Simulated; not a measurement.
## Preparing TaAlO4 (C2/m) as a host crystal

Aim: the runs on the perfect crystal TaAlO4 (C2/m) that a defect calculation needs first.

Calculated with an electronic-structure code; plane-wave PAW DFT, LDA; single point of the host's primitive cell on a dense mesh, in the first sound run; inputs show where later runs differ.

Report form: the programs' logs are mostly left out.

## 1. The starting structure

Symmetry: C2/m, No. 12, monoclinic system. Conventional cell: a = 12.052 Å, b = 3.750 Å, c = 6.403 Å, α = 90.00°, β = 107.73°, γ = 90.00°. Ta has 6 O at 1.80 to 2.24 Å nearest. Al has 6 O at 1.80 to 1.96 Å nearest. Nearest to O lie 1 Al at 1.94 Å and 2 Ta at 1.95 Å. O has 1 Al at 1.83 Å and 2 Ta at 1.88 to 2.24 Å nearest. O has 1 Ta at 1.80 Å and 1 Al at 1.80 Å nearest. Nearest to O lie 3 Al at 1.92 to 1.96 Å and 1 Ta at 2.14 Å. Farther neighbours and most contacts between anions are not listed.

## 2. Primitive cell on a dense mesh

A dense mesh gives the host's converged energy, against which the supercell's sampling is tested.

dense/input.yaml

```yaml
crystal:
  lattice:
    - [6.0258864312, -1.8749536626, 0.0010164962]
    - [6.0258864312, 1.8749536626, 0.0010164962]
    - [-1.9513891094, 0.0, 6.0985647023]
  atoms:
    - { symbol: Ta, position: [0.1059371375, 0.1059371375, 0.2319801853] }
    - { symbol: Ta, position: [0.8940628625, 0.8940628625, 0.7680198147] }
    - { symbol: Al, position: [0.2008245146, 0.2008245146, 0.8209690478] }
    - { symbol: Al, position: [0.7991754854, 0.7991754854, 0.1790309522] }
    - { symbol: O, position: [0.6420509559, 0.6420509559, 0.2019629003] }
    - { symbol: O, position: [0.3579490441, 0.3579490441, 0.7980370997] }
    - { symbol: O, position: [0.0578199708, 0.0578199708, 0.8660203206] }
    - { symbol: O, position: [0.9421800292, 0.9421800292, 0.1339796794] }
    - { symbol: O, position: [0.8586415088, 0.8586415088, 0.4736912788] }
    - { symbol: O, position: [0.1413584912, 0.1413584912, 0.5263087212] }
    - { symbol: O, position: [0.737372956, 0.737372956, 0.8578353783] }
    - { symbol: O, position: [0.262627044, 0.262627044, 0.1421646217] }
basis:
  ecutwfc: 420
  xc_grid: 2
hamiltonian:
  xc: lda
kpoints:
  mp_grid: { grid: [8, 8, 5] }
scf:
  occupations: { method: fermi_dirac, width: 0.01 }
  max_iter: 80
```

Launch:

```console
dft run input.yaml --threads 4 --pin off --max-ram 15073MiB --backend cpu --events-out ev --progress --plain --runs-dir out
```

The job ended after 7.9 s (4 threads of Arm Neoverse V1, shared host; peak memory 0.77 GiB; 31 s of CPU time).

## 3. Self-consistent run

This step: plane-wave PAW DFT, LDA; single point of the defect-free supercell, a test of its k-points.

System of this step: TaAlO4 (C2/m). The cell holds 144 atoms: 24 Ta, 24 Al and 96 O. Its edges and angles: a = 11.250 Å, b = 12.622 Å, c = 12.806 Å, α = 106.9°, β = 90.0°, γ = 107.3°.

pristine.sampling/input.yaml

```yaml
crystal:
  lattice:
    - [0.0, -11.2497219756, 0.0]
    - [-12.0517728624, 3.7499073252, -0.0020329923]
    - [3.9027782187, 0.0, -12.1971294045]
  atoms:
    - { symbol: Ta, position: [0.2980209542, 0.3940628625, 0.3840099074] }
    - { symbol: Ta, position: [0.0353123792, 0.1059371375, 0.1159900926] }
    - { symbol: Al, position: [0.2663918285, 0.2991754854, 0.0895154761] }
    - { symbol: Al, position: [0.0669415049, 0.2008245146, 0.4104845239] }
    - { symbol: O, position: [0.119316348, 0.357949044, 0.3990185498] }
    - { symbol: O, position: [0.2140169853, 0.142050956, 0.1009814502] }
    - { symbol: O, position: [0.3140600097, 0.4421800292, 0.0669898397] }
    - { symbol: O, position: [0.0192733236, 0.0578199708, 0.4330101603] }
    - { symbol: O, position: [0.0471194971, 0.1413584912, 0.2631543606] }
    - { symbol: O, position: [0.2862138363, 0.3586415088, 0.2368456394] }
    - { symbol: O, position: [0.087542348, 0.262627044, 0.0710823108] }
    - { symbol: O, position: [0.2457909853, 0.237372956, 0.4289176892] }
    - { symbol: Ta, position: [0.2980209542, 0.3940628625, 0.8840099074] }
    - { symbol: Ta, position: [0.0353123792, 0.1059371375, 0.6159900926] }
    - { symbol: Al, position: [0.2663918285, 0.2991754854, 0.5895154761] }
    - { symbol: Al, position: [0.0669415049, 0.2008245146, 0.9104845239] }
    - { symbol: O, position: [0.119316348, 0.357949044, 0.8990185498] }
    - { symbol: O, position: [0.2140169853, 0.142050956, 0.6009814502] }
    - { symbol: O, position: [0.3140600097, 0.4421800292, 0.5669898397] }
    - { symbol: O, position: [0.0192733236, 0.0578199708, 0.9330101603] }
    - { symbol: O, position: [0.0471194971, 0.1413584912, 0.7631543606] }
    - { symbol: O, position: [0.2862138363, 0.3586415088, 0.7368456394] }
    - { symbol: O, position: [0.087542348, 0.262627044, 0.5710823109] }
    - { symbol: O, position: [0.2457909853, 0.237372956, 0.9289176892] }
    - { symbol: Ta, position: [0.2980209542, 0.8940628625, 0.3840099074] }
    - { symbol: Ta, position: [0.0353123792, 0.6059371375, 0.1159900926] }
    - { symbol: Al, position: [0.2663918285, 0.7991754853, 0.0895154761] }
    - { symbol: Al, position: [0.0669415049, 0.7008245147, 0.4104845239] }
    - { symbol: O, position: [0.119316348, 0.857949044, 0.3990185498] }
    - { symbol: O, position: [0.2140169853, 0.642050956, 0.1009814502] }
[... 108 atom lines left out ...]
    - { symbol: O, position: [0.9807266764, 0.9421800292, 0.5669898397] }
    - { symbol: O, position: [0.6859399903, 0.5578199708, 0.9330101603] }
    - { symbol: O, position: [0.7137861637, 0.6413584912, 0.7631543606] }
    - { symbol: O, position: [0.9528805029, 0.8586415088, 0.7368456394] }
    - { symbol: O, position: [0.7542090147, 0.762627044, 0.5710823109] }
    - { symbol: O, position: [0.912457652, 0.737372956, 0.9289176892] }
basis:
  ecutwfc: 420
  xc_grid: 2
hamiltonian:
  xc: lda
kpoints:
  mp_grid: { grid: [1, 1, 1] }
scf:
  occupations: { method: fermi_dirac, width: 0.01 }
  max_iter: 80
```

It took 30 s on 4 threads; peak memory 2.5 GiB.

Numbers from this step:

```yaml
energy_over_dense_mesh: -7.22e-4 eV/atom
```

## 4. Defect free supercell relaxed from its symmetric sites

This cell, the one that will hold the defects, is built from the relaxed host. Its coarser k-points can move the atoms a little, so it is relaxed from the symmetric sites, as the reference for the test of stability.

This step: plane-wave PAW DFT, LDA; relaxation of the defect-free supercell from its symmetric sites.

pristine.symmetric/input.yaml, as its differences from pristine.sampling/input.yaml of step 3:

```diff
@@ -53 +53,12 @@
   max_iter: 80
+output:
+  forces: true
+relax:
+  f_tol: 0.01
+  max_steps: 60
+  escape_saddle: false
+checkpoint:
+  write: "../pristine.symmetric.run"
+  compress: false
+  write_wavefunctions: false
+  write_every: 100000
```

It took 96 s on 4 threads; peak memory 2.6 GiB; 6.2 min of CPU time.

Step by step:

```tsv
step	energy less that of the first step (eV)	largest force component (eV/Å)
1	0.0000	0.0846
2	-0.0076	0.0450
3	-0.0104	0.0174
4	-0.0107	0.0083
```

Forces are held to the 24 operations that the run works with; a distortion that breaks them can't arise in this run.

## 5. Defect free supercell relaxed from displaced atoms

This step: plane-wave PAW DFT, LDA; relaxation of the defect-free supercell from random displacements, a test of the host's stability.

pristine.rattled/input.yaml, as its differences from pristine.symmetric/input.yaml of step 4:

```diff
@@ -57,6 +57,6 @@
   f_tol: 0.01
-  max_steps: 60
-  escape_saddle: false
+  max_steps: 120
+  random_displacement: { amplitude: 0.08, seed: 57 }
 checkpoint:
-  write: "../pristine.symmetric.run"
+  write: "../pristine.rattled.run"
   compress: false
```

The job ended after 2.2 min (4 threads; peak memory 2.6 GiB; 8.4 min of CPU time).

Step by step:

```tsv
step	energy less that of the first step (eV)	largest force component (eV/Å)
1	0.0000	6.6011
2	-8.3572	1.7264
3	-10.2560	0.0911
4	-10.2696	0.0157
5	-10.2698	0.0015
```

The relaxation ends 71 meV an atom lower than the displaced start, with a largest force component of 0.0015 eV/Å.

## 6. Results

- supercell relaxed in its symmetry less the displaced and relaxed one: 0.000 eV
- energy an atom at the zone centre alone less that on the dense mesh: -0.001 eV

In words: Step 4: From the first step to the last the energy fell by 0.011 eV, and the largest move was 0.007 Å (O137 and 23 other atoms alike). Step 5: The energy fell by 10.270 eV from the randomly displaced start; against the sites as typed, O42 ends farthest off, by 0.01 Å, once the mean shift is taken out. The displaced cell ends within 0.01 eV of the symmetric one relaxed in its symmetry, so no lower structure shows in this supercell. All at zero temperature.

[Logs are printed without paths, hosts, clocks, repeated set-up lines and the standing remarks that a program may print on its own settings, such as how far it seeks lower states.]

[Hosts, paths, dates, database ids (printed as entryN), source tags and the programs' standing remarks are cut or masked in the printed files.]

[Runs of the host that timed out are not shown.]

[For some hosts the program warned that the k-mesh of the response run may be too coarse for force constants and the static dielectric constant; such warnings are not always shown.]
